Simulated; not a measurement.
**Preparing Li2S (Fm-3m) as a host crystal**

Aim: the runs on the perfect crystal Li2S (Fm-3m) that a defect calculation needs first.

Program: an electronic-structure code. Level of theory: plane-wave PAW DFT, PBE; relaxation of the defect-free supercell from random displacements, a test of the host's stability. Results are calculated unless marked as measured.

## Step 1: Set-up

The cell holds 81 atoms: 54 Li and 27 S. Cell: a = 12.103 Å, b = 12.103 Å, c = 12.103 Å, α = 60.0°, β = 60.0°, γ = 60.0°.

## Step 2: Defect free supercell relaxed from displaced atoms

The input displaces the atoms at random before the relaxation, so that it can leave a symmetric saddle if there is one.

Contents of pristine.rattled/input.yaml:

```yaml
crystal:
  lattice:
    - [0.0, 8.5580633759, 8.5580633759]
    - [8.5580633759, 0.0, 8.5580633759]
    - [8.5580633759, 8.5580633759, 0.0]
  atoms:
    - { symbol: Li, position: [0.25, 0.25, 0.25] }
    - { symbol: Li, position: [0.0833333333, 0.0833333333, 0.0833333333] }
    - { symbol: S, position: [0.0, 0.0, 0.0] }
    - { symbol: Li, position: [0.25, 0.25, 0.5833333333] }
    - { symbol: Li, position: [0.0833333333, 0.0833333333, 0.4166666667] }
    - { symbol: S, position: [0.0, 0.0, 0.3333333333] }
    - { symbol: Li, position: [0.25, 0.25, 0.9166666667] }
    - { symbol: Li, position: [0.0833333333, 0.0833333333, 0.75] }
    - { symbol: S, position: [0.0, 0.0, 0.6666666667] }
    - { symbol: Li, position: [0.25, 0.5833333333, 0.25] }
    - { symbol: Li, position: [0.0833333333, 0.4166666667, 0.0833333333] }
    - { symbol: S, position: [0.0, 0.3333333333, 0.0] }
    - { symbol: Li, position: [0.25, 0.5833333333, 0.5833333333] }
    - { symbol: Li, position: [0.0833333333, 0.4166666667, 0.4166666667] }
    - { symbol: S, position: [0.0, 0.3333333333, 0.3333333333] }
    - { symbol: Li, position: [0.25, 0.5833333333, 0.9166666667] }
    - { symbol: Li, position: [0.0833333333, 0.4166666667, 0.75] }
    - { symbol: S, position: [0.0, 0.3333333333, 0.6666666667] }
    - { symbol: Li, position: [0.25, 0.9166666667, 0.25] }
    - { symbol: Li, position: [0.0833333333, 0.75, 0.0833333333] }
    - { symbol: S, position: [0.0, 0.6666666667, 0.0] }
    - { symbol: Li, position: [0.25, 0.9166666667, 0.5833333333] }
    - { symbol: Li, position: [0.0833333333, 0.75, 0.4166666667] }
    - { symbol: S, position: [0.0, 0.6666666667, 0.3333333333] }
    - { symbol: Li, position: [0.25, 0.9166666667, 0.9166666667] }
    - { symbol: Li, position: [0.0833333333, 0.75, 0.75] }
    - { symbol: S, position: [0.0, 0.6666666667, 0.6666666667] }
    - { symbol: Li, position: [0.5833333333, 0.25, 0.25] }
    - { symbol: Li, position: [0.4166666667, 0.0833333333, 0.0833333333] }
    - { symbol: S, position: [0.3333333333, 0.0, 0.0] }
    - { symbol: Li, position: [0.5833333333, 0.25, 0.5833333333] }
    - { symbol: Li, position: [0.4166666667, 0.0833333333, 0.4166666667] }
    - { symbol: S, position: [0.3333333333, 0.0, 0.3333333333] }
    - { symbol: Li, position: [0.5833333333, 0.25, 0.9166666667] }
    - { symbol: Li, position: [0.4166666667, 0.0833333333, 0.75] }
    - { symbol: S, position: [0.3333333333, 0.0, 0.6666666667] }
    - { symbol: Li, position: [0.5833333333, 0.5833333333, 0.25] }
    - { symbol: Li, position: [0.4166666667, 0.4166666667, 0.0833333333] }
    - { symbol: S, position: [0.3333333333, 0.3333333333, 0.0] }
    - { symbol: Li, position: [0.5833333333, 0.5833333333, 0.5833333333] }
    - { symbol: Li, position: [0.4166666667, 0.4166666667, 0.4166666667] }
    - { symbol: S, position: [0.3333333333, 0.3333333333, 0.3333333333] }
    - { symbol: Li, position: [0.5833333333, 0.5833333333, 0.9166666667] }
    - { symbol: Li, position: [0.4166666667, 0.4166666667, 0.75] }
    - { symbol: S, position: [0.3333333333, 0.3333333333, 0.6666666667] }
    - { symbol: Li, position: [0.5833333333, 0.9166666667, 0.25] }
    - { symbol: Li, position: [0.4166666667, 0.75, 0.0833333333] }
    - { symbol: S, position: [0.3333333333, 0.6666666667, 0.0] }
    - { symbol: Li, position: [0.5833333333, 0.9166666667, 0.5833333333] }
    - { symbol: Li, position: [0.4166666667, 0.75, 0.4166666667] }
    - { symbol: S, position: [0.3333333333, 0.6666666667, 0.3333333333] }
    - { symbol: Li, position: [0.5833333333, 0.9166666667, 0.9166666667] }
    - { symbol: Li, position: [0.4166666667, 0.75, 0.75] }
    - { symbol: S, position: [0.3333333333, 0.6666666667, 0.6666666667] }
    - { symbol: Li, position: [0.9166666667, 0.25, 0.25] }
    - { symbol: Li, position: [0.75, 0.0833333333, 0.0833333333] }
    - { symbol: S, position: [0.6666666667, 0.0, 0.0] }
    - { symbol: Li, position: [0.9166666667, 0.25, 0.5833333333] }
    - { symbol: Li, position: [0.75, 0.0833333333, 0.4166666667] }
    - { symbol: S, position: [0.6666666667, 0.0, 0.3333333333] }
    - { symbol: Li, position: [0.9166666667, 0.25, 0.9166666667] }
    - { symbol: Li, position: [0.75, 0.0833333333, 0.75] }
    - { symbol: S, position: [0.6666666667, 0.0, 0.6666666667] }
    - { symbol: Li, position: [0.9166666667, 0.5833333333, 0.25] }
    - { symbol: Li, position: [0.75, 0.4166666667, 0.0833333333] }
    - { symbol: S, position: [0.6666666667, 0.3333333333, 0.0] }
    - { symbol: Li, position: [0.9166666667, 0.5833333333, 0.5833333333] }
    - { symbol: Li, position: [0.75, 0.4166666667, 0.4166666667] }
    - { symbol: S, position: [0.6666666667, 0.3333333333, 0.3333333333] }
    - { symbol: Li, position: [0.9166666667, 0.5833333333, 0.9166666667] }
    - { symbol: Li, position: [0.75, 0.4166666667, 0.75] }
    - { symbol: S, position: [0.6666666667, 0.3333333333, 0.6666666667] }
    - { symbol: Li, position: [0.9166666667, 0.9166666667, 0.25] }
    - { symbol: Li, position: [0.75, 0.75, 0.0833333333] }
    - { symbol: S, position: [0.6666666667, 0.6666666667, 0.0] }
    - { symbol: Li, position: [0.9166666667, 0.9166666667, 0.5833333333] }
    - { symbol: Li, position: [0.75, 0.75, 0.4166666667] }
    - { symbol: S, position: [0.6666666667, 0.6666666667, 0.3333333333] }
    - { symbol: Li, position: [0.9166666667, 0.9166666667, 0.9166666667] }
    - { symbol: Li, position: [0.75, 0.75, 0.75] }
    - { symbol: S, position: [0.6666666667, 0.6666666667, 0.6666666667] }
basis:
  ecutwfc: 420
  xc_grid: 2
hamiltonian:
  xc: pbe
kpoints:
  mp_grid: { grid: [1, 1, 1] }
scf:
  occupations: { method: fermi_dirac, width: 0.01 }
  max_iter: 100
  lower_state_search: "off"
output:
  forces: true
relax:
  f_tol: 0.015
  max_steps: 120
  random_displacement: { amplitude: 0.06, seed: 5993 }
checkpoint:
  write: "../pristine.rattled.run"
  compress: false
  write_wavefunctions: false
  write_every: 100000
```

Command:

```
dft run input.yaml --threads 8 --pin off --max-ram 15073MiB --backend cpu --events-out ev --progress --plain --runs-dir out
```

Numbers of over 12 decimals in the logs are rounded to 6 here.

Output:

```text
[... repeated set-up lines and file paths are left out, and long positions are rounded to six places ...]
Engine: dft, x86_64-unknown-linux-gnu
Pseudopotentials: kind: paw
Pseudopotential: Li, paw, valence charge 3, recommended cutoff 420 eV (normal), Li.paw
Pseudopotential: S, paw, valence charge 6, recommended cutoff 420 eV (normal), S.paw
Functional definition: PBE
  parameter kappa = 0.804
  parameter beta = 0.066725
  exchange = pbe_x(kappa = kappa, mu = beta*pi^2/3)
  correlation = pbe_c(beta = beta)
Crystal: 81 atoms, lattice volume = 1253.593 Å³
Basis set: ecut = 420 eV, 24357 PW (Γ), exchange–correlation on 162×162×162 points (8 copies of the dense FFT grid, shifted against one another)
Bands: 243, of which v1, the nominal top of the filled ones, is band 162 counted from 1 (161 counted from 0)
Symmetry: 1 space group operations
k-points: 1
Non-local potential: Li, projectors of the file, l = 0: 3, l = 1: 2, l = 2: 1
Non-local potential: S, projectors of the file, l = 0: 2, l = 1: 2, l = 2: 2
PAW form: soft (Blöchl's): semilocal exchange-correlation on the pseudo side does not see the compensation charge
PAW one-centre angular grid: Li, 110 points (default); XC on 64 Gauss nodes
PAW one-centre angular grid: S, 110 points (default); XC on 64 Gauss nodes
Initial density: superposition of atomic densities (neutral atoms: chi_scale 0, normalization atom), corrected by the library's trained network
Initial wavefunctions: pseudopotential atomic-orbital guess
Functional: x = pbe(κ = 0.804, μ = 0.219515), c = pbe(β = 0.066725)
SCF iter   1: F=—  HF=-35516.618892 eV  |F-HF|=—  |Δ(HF+E_count)|=         —  Δρ=1.24e-3  dr2=3.90e-2  ethr=1.77e-3  ⟨swp⟩=6.0  Hψ=1030  notcnv=0  defer=54
preconditioner: auto → Resta (q_TF=auto, 2.177 Å⁻¹)  ε∞=3.2  [insulator: Δε(μ)=4.036 eV  Ē_g=10.466 eV  σ=0.010 eV  W_gap=1.00  n_scr=228 (ndim 8)  ℏωp=15.4 eV  f_vac=0.002  D(μ)=0.00/eV (n_scr^D=0)  ε∞_Penn≈3.2]
SCF iter   2: F=—  HF=-35516.580862 eV  |F-HF|=—  |Δ(HF+E_count)|=   3.80e-2  Δρ=3.76e-4  dr2=2.98e-3  ethr=1.20e-5  ⟨swp⟩=2.0  Hψ=395  notcnv=0  defer=74
SCF iter   3: F=—  HF=-35516.581132 eV  |F-HF|=—  |Δ(HF+E_count)|=   2.70e-4  Δρ=1.60e-4  dr2=3.98e-4  ethr=9.19e-7  ⟨swp⟩=2.0  Hψ=257  notcnv=0  defer=74
SCF iter   4: F=—  HF=-35516.581468 eV  |F-HF|=—  |Δ(HF+E_count)|=   3.36e-4  Δρ=2.73e-5  dr2=1.17e-5  ethr=1.23e-7  ⟨swp⟩=2.0  Hψ=277  notcnv=0  defer=74
iter 5 did not close the SCF: its close was put off for the readings that it lacked (scf_convergence_deferred on its scf_iter line)
SCF iter   5: F=-35516.581485 eV  HF=-35516.581484 eV  |F-HF|=1.70e-6  |Δ(HF+E_count)|=   1.56e-5  Δρ=7.67e-6  dr2=1.13e-6  ethr=3.62e-9  ⟨swp⟩=2.0  Hψ=277  notcnv=0  defer=74
SCF iter   6: F=-35516.581486 eV  HF=-35516.581486 eV  |F-HF|=7.71e-8  |Δ(HF+E_count)|=   2.13e-6  Δρ=2.49e-6  dr2=1.12e-7  ethr=3.50e-10  ⟨swp⟩=1.0  Hψ=524  notcnv=0
SCF 1 converged in 6 iterations: F = -35516.581486 eV  dr2 = 1.12e-7
  greatest PAW one-centre occupation: 1.000 electrons in one spin orbital (limit 2), on the Li atom at site 64 (counted from 0), in its partial waves of l = 0
relax step   1: F+E_penalty+E_count = -35516.58148576 eV  Δ(F+E_penalty+E_count) = +0.000e0 eV  max|allowed force component| = 5.148e-1 eV/Å  Δτ_max = 0.0000 Å  (6 SCF iters, dr2 threshold 5.63e-6 eV, accepted)
[... the SCF cycles and remarks between the steps are left out from here to the last step ...]
relax step   2: F+E_penalty+E_count = -35517.01892336 eV  Δ(F+E_penalty+E_count) = -4.374e-1 eV  max|allowed force component| = 1.700e-1 eV/Å  Δτ_max = 0.0963 Å  (5 SCF iters, dr2 threshold 1.66e-5 eV, accepted)
relax step   3: F+E_penalty+E_count = -35517.13144409 eV  Δ(F+E_penalty+E_count) = -1.125e-1 eV  max|allowed force component| = 6.117e-3 eV/Å  Δτ_max = 0.0741 Å  (6 SCF iters, dr2 threshold 1.81e-6 eV, accepted)
iter 1 solved again at ethr=3.57e-11 eV; its pass at ethr=3.10e-3 eV (dr2=1.16e-7 eV) is discarded
SCF iter   1: F=—  HF=-35517.135413 eV  |F-HF|=—  |Δ(HF+E_count)|=         —  Δρ=3.69e-6  dr2=1.22e-7  ethr=3.57e-11  ⟨swp⟩=2.0  Hψ=654  notcnv=0  defer=74
SCF iter   2: F=—  HF=-35517.131444 eV  |F-HF|=—  |Δ(HF+E_count)|=   3.97e-3  Δρ=1.79e-6  dr2=3.80e-8  ethr=3.09e-11  ⟨swp⟩=2.0  Hψ=793  notcnv=0
SCF iter   3: F=-35517.131444 eV  HF=-35517.131444 eV  |F-HF|=2.56e-8  |Δ(HF+E_count)|=   3.35e-8  Δρ=1.09e-6  dr2=1.34e-8  ethr=1.17e-11  ⟨swp⟩=2.0  Hψ=559  notcnv=0
SCF 4 converged in 3 iterations: F = -35517.131444 eV  dr2 = 1.34e-8
relax step   4: F+E_penalty+E_count = -35517.13144411 eV  Δ(F+E_penalty+E_count) = -2.089e-8 eV  max|allowed force component| = 6.108e-3 eV/Å  Δτ_max = 0.0000 Å  (3 SCF iters, accepted)
SCF converged after 3 iterations
Free energy (F): -35517.131444 eV
Harris-Foulkes:  -35517.131444 eV  (|F-HF|=2.56e-8)
Internal energy: -35517.131444 eV  (E = F + TS)
E sigma→0 (E₀):  -35517.131444 eV
Fermi energy:    4.402680 eV
--- Per-component energies (eV) ---
  E_band       = -4803.710877
  E_kinetic    = 4128.493304
  E_local      = -9988.685506  (includes V_loc(G=0)·N_el)
  E_nonlocal   = -1029.402274
  E_hartree    = 3038.598101
  E_xc         = -3247.296432
  E_vxc        = -3167.442887  (∫ρ·V_xc dr)
  E_paw        = -17347.489638  (= ΣΔE_a)
  E_vpaw       = -823.873343  (= ΣTr[D̂ρ^β])
  E_aug_tail   = 0.001340  (compensation charges beyond the density's cutoff)
  E_ewald      = -11071.350339
  E_smearing   = -0.000000  (= −TS)
  E_closure    = -0.000000  (closes the sum)
  Σ components = -35517.131444   (vs F -35517.131444, Δ=0.00e0)
--- Forces (eV/Å), atoms counted from 1 ---
  atom   1  Li     0.00106879    -0.00061746    -0.00224458
  atom   2  Li    -0.00094417    -0.00229375     0.00187357
  atom   3  S      0.00004373     0.00211741     0.00177186
  atom   4  Li    -0.00255698    -0.00394519    -0.00536232
  atom   5  Li     0.00012252    -0.00302447    -0.00436427
  atom   6  S      0.00037638    -0.00093076    -0.00047574
  atom   7  Li     0.00189998    -0.00188788     0.00252750
  atom   8  Li     0.00223525     0.00186891    -0.00167088
  atom   9  S      0.00032376     0.00172059     0.00052005
  atom  10  Li    -0.00110661     0.00208496    -0.00085445
  atom  11  Li    -0.00132601     0.00000912     0.00009552
  atom  12  S      0.00067046     0.00096315    -0.00032195
  atom  13  Li     0.00019555     0.00078867    -0.00211736
  atom  14  Li     0.00086841    -0.00077530     0.00280194
  atom  15  S      0.00082809    -0.00088542     0.00057016
  atom  16  Li     0.00009271     0.00280175    -0.00050022
  atom  17  Li    -0.00120826     0.00025381    -0.00113389
  atom  18  S      0.00042158    -0.00122604     0.00097873
  atom  19  Li    -0.00240305    -0.00137102     0.00318224
  atom  20  Li     0.00108677    -0.00095323    -0.00115861
  atom  21  S      0.00106392     0.00027375     0.00038777
  atom  22  Li    -0.00191294    -0.00300423     0.00173201
  atom  23  Li     0.00015267     0.00334396     0.00306937
  atom  24  S     -0.00112440    -0.00052238     0.00067536
  atom  25  Li     0.00264620     0.00436888    -0.00090103
  atom  26  Li    -0.00039098     0.00198613     0.00132539
  atom  27  S     -0.00004403    -0.00105812     0.00040604
  atom  28  Li    -0.00489848     0.00131000     0.00140989
  atom  29  Li     0.00075627    -0.00123158     0.00459592
  atom  30  S      0.00066451    -0.00014400     0.00150301
  atom  31  Li     0.00074932    -0.00079941    -0.00006278
  atom  32  Li    -0.00259708    -0.00102584    -0.00199887
  atom  33  S     -0.00015430    -0.00215091     0.00075903
  atom  34  Li     0.00003521     0.00268403     0.00147641
  atom  35  Li    -0.00003945    -0.00130970    -0.00122621
  atom  36  S      0.00042772     0.00095115    -0.00046085
  atom  37  Li     0.00121988     0.00164933    -0.00321539
  atom  38  Li    -0.00004991     0.00226353    -0.00332864
  atom  39  S      0.00145748     0.00214809    -0.00057236
  atom  40  Li     0.00254536    -0.00055372     0.00159686
[...]
atom  70  Li    -0.00100939     0.00003239    -0.00070408
  atom  71  Li    -0.00039476    -0.00156149     0.00131187
  atom  72  S      0.00136152     0.00080767    -0.00016033
  atom  73  Li     0.00210114     0.00097945     0.00032015
  atom  74  Li    -0.00044784     0.00327802    -0.00420235
  atom  75  S     -0.00208083     0.00016634     0.00136633
  atom  76  Li     0.00009720     0.00224511    -0.00171646
  atom  77  Li     0.00099752    -0.00278214     0.00139216
  atom  78  S      0.00022485    -0.00051747    -0.00252790
  atom  79  Li    -0.00105443    -0.00044151    -0.00500792
  atom  80  Li     0.00146091    -0.00008013     0.00135439
  atom  81  S     -0.00073341     0.00038776     0.00161656
  max |Σ_I F_I| component: 2.11e-5 eV/Å
--- Relaxed structure (4 steps of the walk, 4 accepted, 0 SCFs on fresh bases) ---
  F+E_penalty+E_count = -35517.13144411 eV   max|allowed force component| = 6.108e-3 eV/Å
  atoms:
    - { symbol: Li, position: [0.250215, 0.250119, 0.249966] }
    - { symbol: Li, position: [0.083290, 0.083250, 0.083647] }
    - { symbol: S, position: [-8.832127746706114e-5, 0.000153, 6.668710345676023e-5] }
    - { symbol: Li, position: [0.250204, 0.250258, 0.583431] }
    - { symbol: Li, position: [0.083616, 0.083431, 0.416773] }
    - { symbol: S, position: [-9.533270223849724e-6, 4.341945625874158e-5, 0.333496] }
    - { symbol: Li, position: [0.250037, 0.249837, 0.916886] }
    - { symbol: Li, position: [0.083412, 0.083544, 0.749838] }
    - { symbol: S, position: [-3.3112552639971915e-5, 0.000114, 0.666716] }
    - { symbol: Li, position: [0.249872, 0.583550, 0.250065] }
    - { symbol: Li, position: [0.083341, 0.416783, 0.083440] }
    - { symbol: S, position: [6.9781941210878e-5, 0.333360, 0.000146] }
    - { symbol: Li, position: [0.249993, 0.583532, 0.583358] }
    - { symbol: Li, position: [0.083335, 0.416562, 0.416879] }
    - { symbol: S, position: [8.041943503039883e-5, 0.333369, 0.333456] }
    - { symbol: Li, position: [0.249890, 0.583575, 0.916609] }
    - { symbol: Li, position: [0.083372, 0.416773, 0.750181] }
    - { symbol: S, position: [3.400389630692224e-5, 0.333321, 0.666847] }
    - { symbol: Li, position: [0.249855, 0.916609, 0.250456] }
    - { symbol: Li, position: [0.083336, 0.750108, 0.083395] }
    - { symbol: S, position: [-9.652849433494648e-6, 0.666839, 1.700894647099771e-5] }
    - { symbol: Li, position: [0.250062, 0.916618, 0.583595] }
    - { symbol: Li, position: [0.083082, 0.750035, 0.416830] }
    - { symbol: S, position: [-4.78965844702417e-5, 0.666679, 0.333502] }
    - { symbol: Li, position: [0.249908, 0.916900, 0.916526] }
    - { symbol: Li, position: [0.083188, 0.750177, 0.750029] }
    - { symbol: S, position: [-2.8102992095602186e-5, 0.666713, 0.666802] }
    - { symbol: Li, position: [0.583092, 0.250376, 0.250200] }
    - { symbol: Li, position: [0.416569, 0.083172, 0.083655] }
    - { symbol: S, position: [0.333257, -2.2192382942543e-5, 0.000217] }
    - { symbol: Li, position: [0.583396, 0.250040, 0.583407] }
    - { symbol: Li, position: [0.416668, 0.083580, 0.416818] }
    - { symbol: S, position: [0.333446, 1.1164415210623835e-5, 0.333536] }
    - { symbol: Li, position: [0.583137, 0.250121, 0.916771] }
    - { symbol: Li, position: [0.416751, 0.083357, 0.750143] }
    - { symbol: S, position: [0.333368, 0.000131, 0.666713] }
    - { symbol: Li, position: [0.583467, 0.583588, 0.249861] }
    - { symbol: Li, position: [0.416616, 0.417025, 0.083213] }
    - { symbol: S, position: [0.333287, 0.333437, 5.1570347170182274e-5] }
    - { symbol: Li, position: [0.583407, 0.583228, 0.583456] }
    - { symbol: Li, position: [0.416694, 0.417017, 0.416686] }
    - { symbol: S, position: [0.333313, 0.333580, 0.333353] }
    - { symbol: Li, position: [0.583379, 0.583402, 0.916970] }
    - { symbol: Li, position: [0.416518, 0.416764, 0.750173] }
    - { symbol: S, position: [0.333358, 0.333380, 0.666770] }
    - { symbol: Li, position: [0.583488, 0.916785, 0.250162] }
    - { symbol: Li, position: [0.416475, 0.750175, 0.083515] }
    - { symbol: S, position: [0.333225, 0.666896, 3.881495973112603e-5] }
    - { symbol: Li, position: [0.583318, 0.916601, 0.583497] }
    - { symbol: Li, position: [0.416944, 0.749968, 0.416690] }
    - { symbol: S, position: [0.333301, 0.666736, 0.333497] }
    - { symbol: Li, position: [0.583271, 0.916702, 0.916808] }
    - { symbol: Li, position: [0.416780, 0.749991, 0.750089] }
    - { symbol: S, position: [0.333371, 0.666760, 0.666701] }
    - { symbol: Li, position: [0.916801, 0.249975, 0.250288] }
    - { symbol: Li, position: [0.749793, 0.083716, 0.083449] }
    - { symbol: S, position: [0.666590, 0.000187, 0.000103] }
    - { symbol: Li, position: [0.916461, 0.250091, 0.583530] }
    - { symbol: Li, position: [0.749856, 0.083486, 0.416670] }
    - { symbol: S, position: [0.666683, 0.000124, 0.333493] }
    - { symbol: Li, position: [0.916742, 0.250035, 0.916800] }
    - { symbol: Li, position: [0.749900, 0.083220, 0.750191] }
    - { symbol: S, position: [0.666628, -6.076535728483101e-7, 0.666800] }
    - { symbol: Li, position: [0.916694, 0.583370, 0.250033] }
    - { symbol: Li, position: [0.750364, 0.416596, 0.083487] }
    - { symbol: S, position: [0.666582, 0.333504, 0.000184] }
    - { symbol: Li, position: [0.916731, 0.583079, 0.583643] }
    - { symbol: Li, position: [0.749976, 0.416904, 0.416684] }
    - { symbol: S, position: [0.666727, 0.333513, 0.333417] }
    - { symbol: Li, position: [0.916659, 0.583467, 0.916803] }
    - { symbol: Li, position: [0.749936, 0.416589, 0.750320] }
    - { symbol: S, position: [0.666630, 0.333365, 0.666772] }
    - { symbol: Li, position: [0.916624, 0.916704, 0.250034] }
    - { symbol: Li, position: [0.750055, 0.750418, 0.083185] }
    - { symbol: S, position: [0.666646, 0.666791, 0.000149] }
    - { symbol: Li, position: [0.916622, 0.916878, 0.583283] }
    - { symbol: Li, position: [0.750092, 0.749899, 0.416939] }
    - { symbol: S, position: [0.666802, 0.666805, 0.333345] }
    - { symbol: Li, position: [0.916742, 0.917025, 0.916642] }
    - { symbol: Li, position: [0.750023, 0.749972, 0.750110] }
    - { symbol: S, position: [0.666658, 0.666599, 0.666886] }
```

The job ended after 10 s (8 threads of Intel Xeon Platinum 8375C at 2.90GHz (Ice Lake), shared host; peak memory 1.3 GiB).

Step by step:

```
step  energy less that of the first step (eV)  largest force component (eV/Å)
   1                                   0.0000                          0.5148
   2                                  -0.4374                          0.1700
   3                                  -0.5500                          0.0061
   4                                  -0.5500                          0.0061
```

The relaxation ends 6.8 meV an atom lower than the displaced start, with a largest force component of 0.0061 eV/Å.

## Step 3: What came out

| Item | Value |
| --- | --- |
| symmetric supercell less the displaced and relaxed one | 0.000 eV |

In words: The energy fell by 0.550 eV from the randomly displaced start; the atoms end within 0.005 Å of the sites as typed, once the mean shift is taken out. The displaced cell ends within 0.01 eV of the symmetric one, so no lower structure shows in this supercell. All at zero temperature.

[Logs are printed without paths, hosts, clocks, repeated set-up lines and the standing remarks that a program may print on its own settings, such as how far it seeks lower states.]

[Hosts, paths, dates, database ids (printed as entryN), source tags and the programs' standing remarks are cut or masked in the printed files.]

[Runs of the host that timed out are not shown.]

[For some hosts the program warned that the k-mesh of the response run may be too coarse for force constants and the static dielectric constant; such warnings are not always shown.]
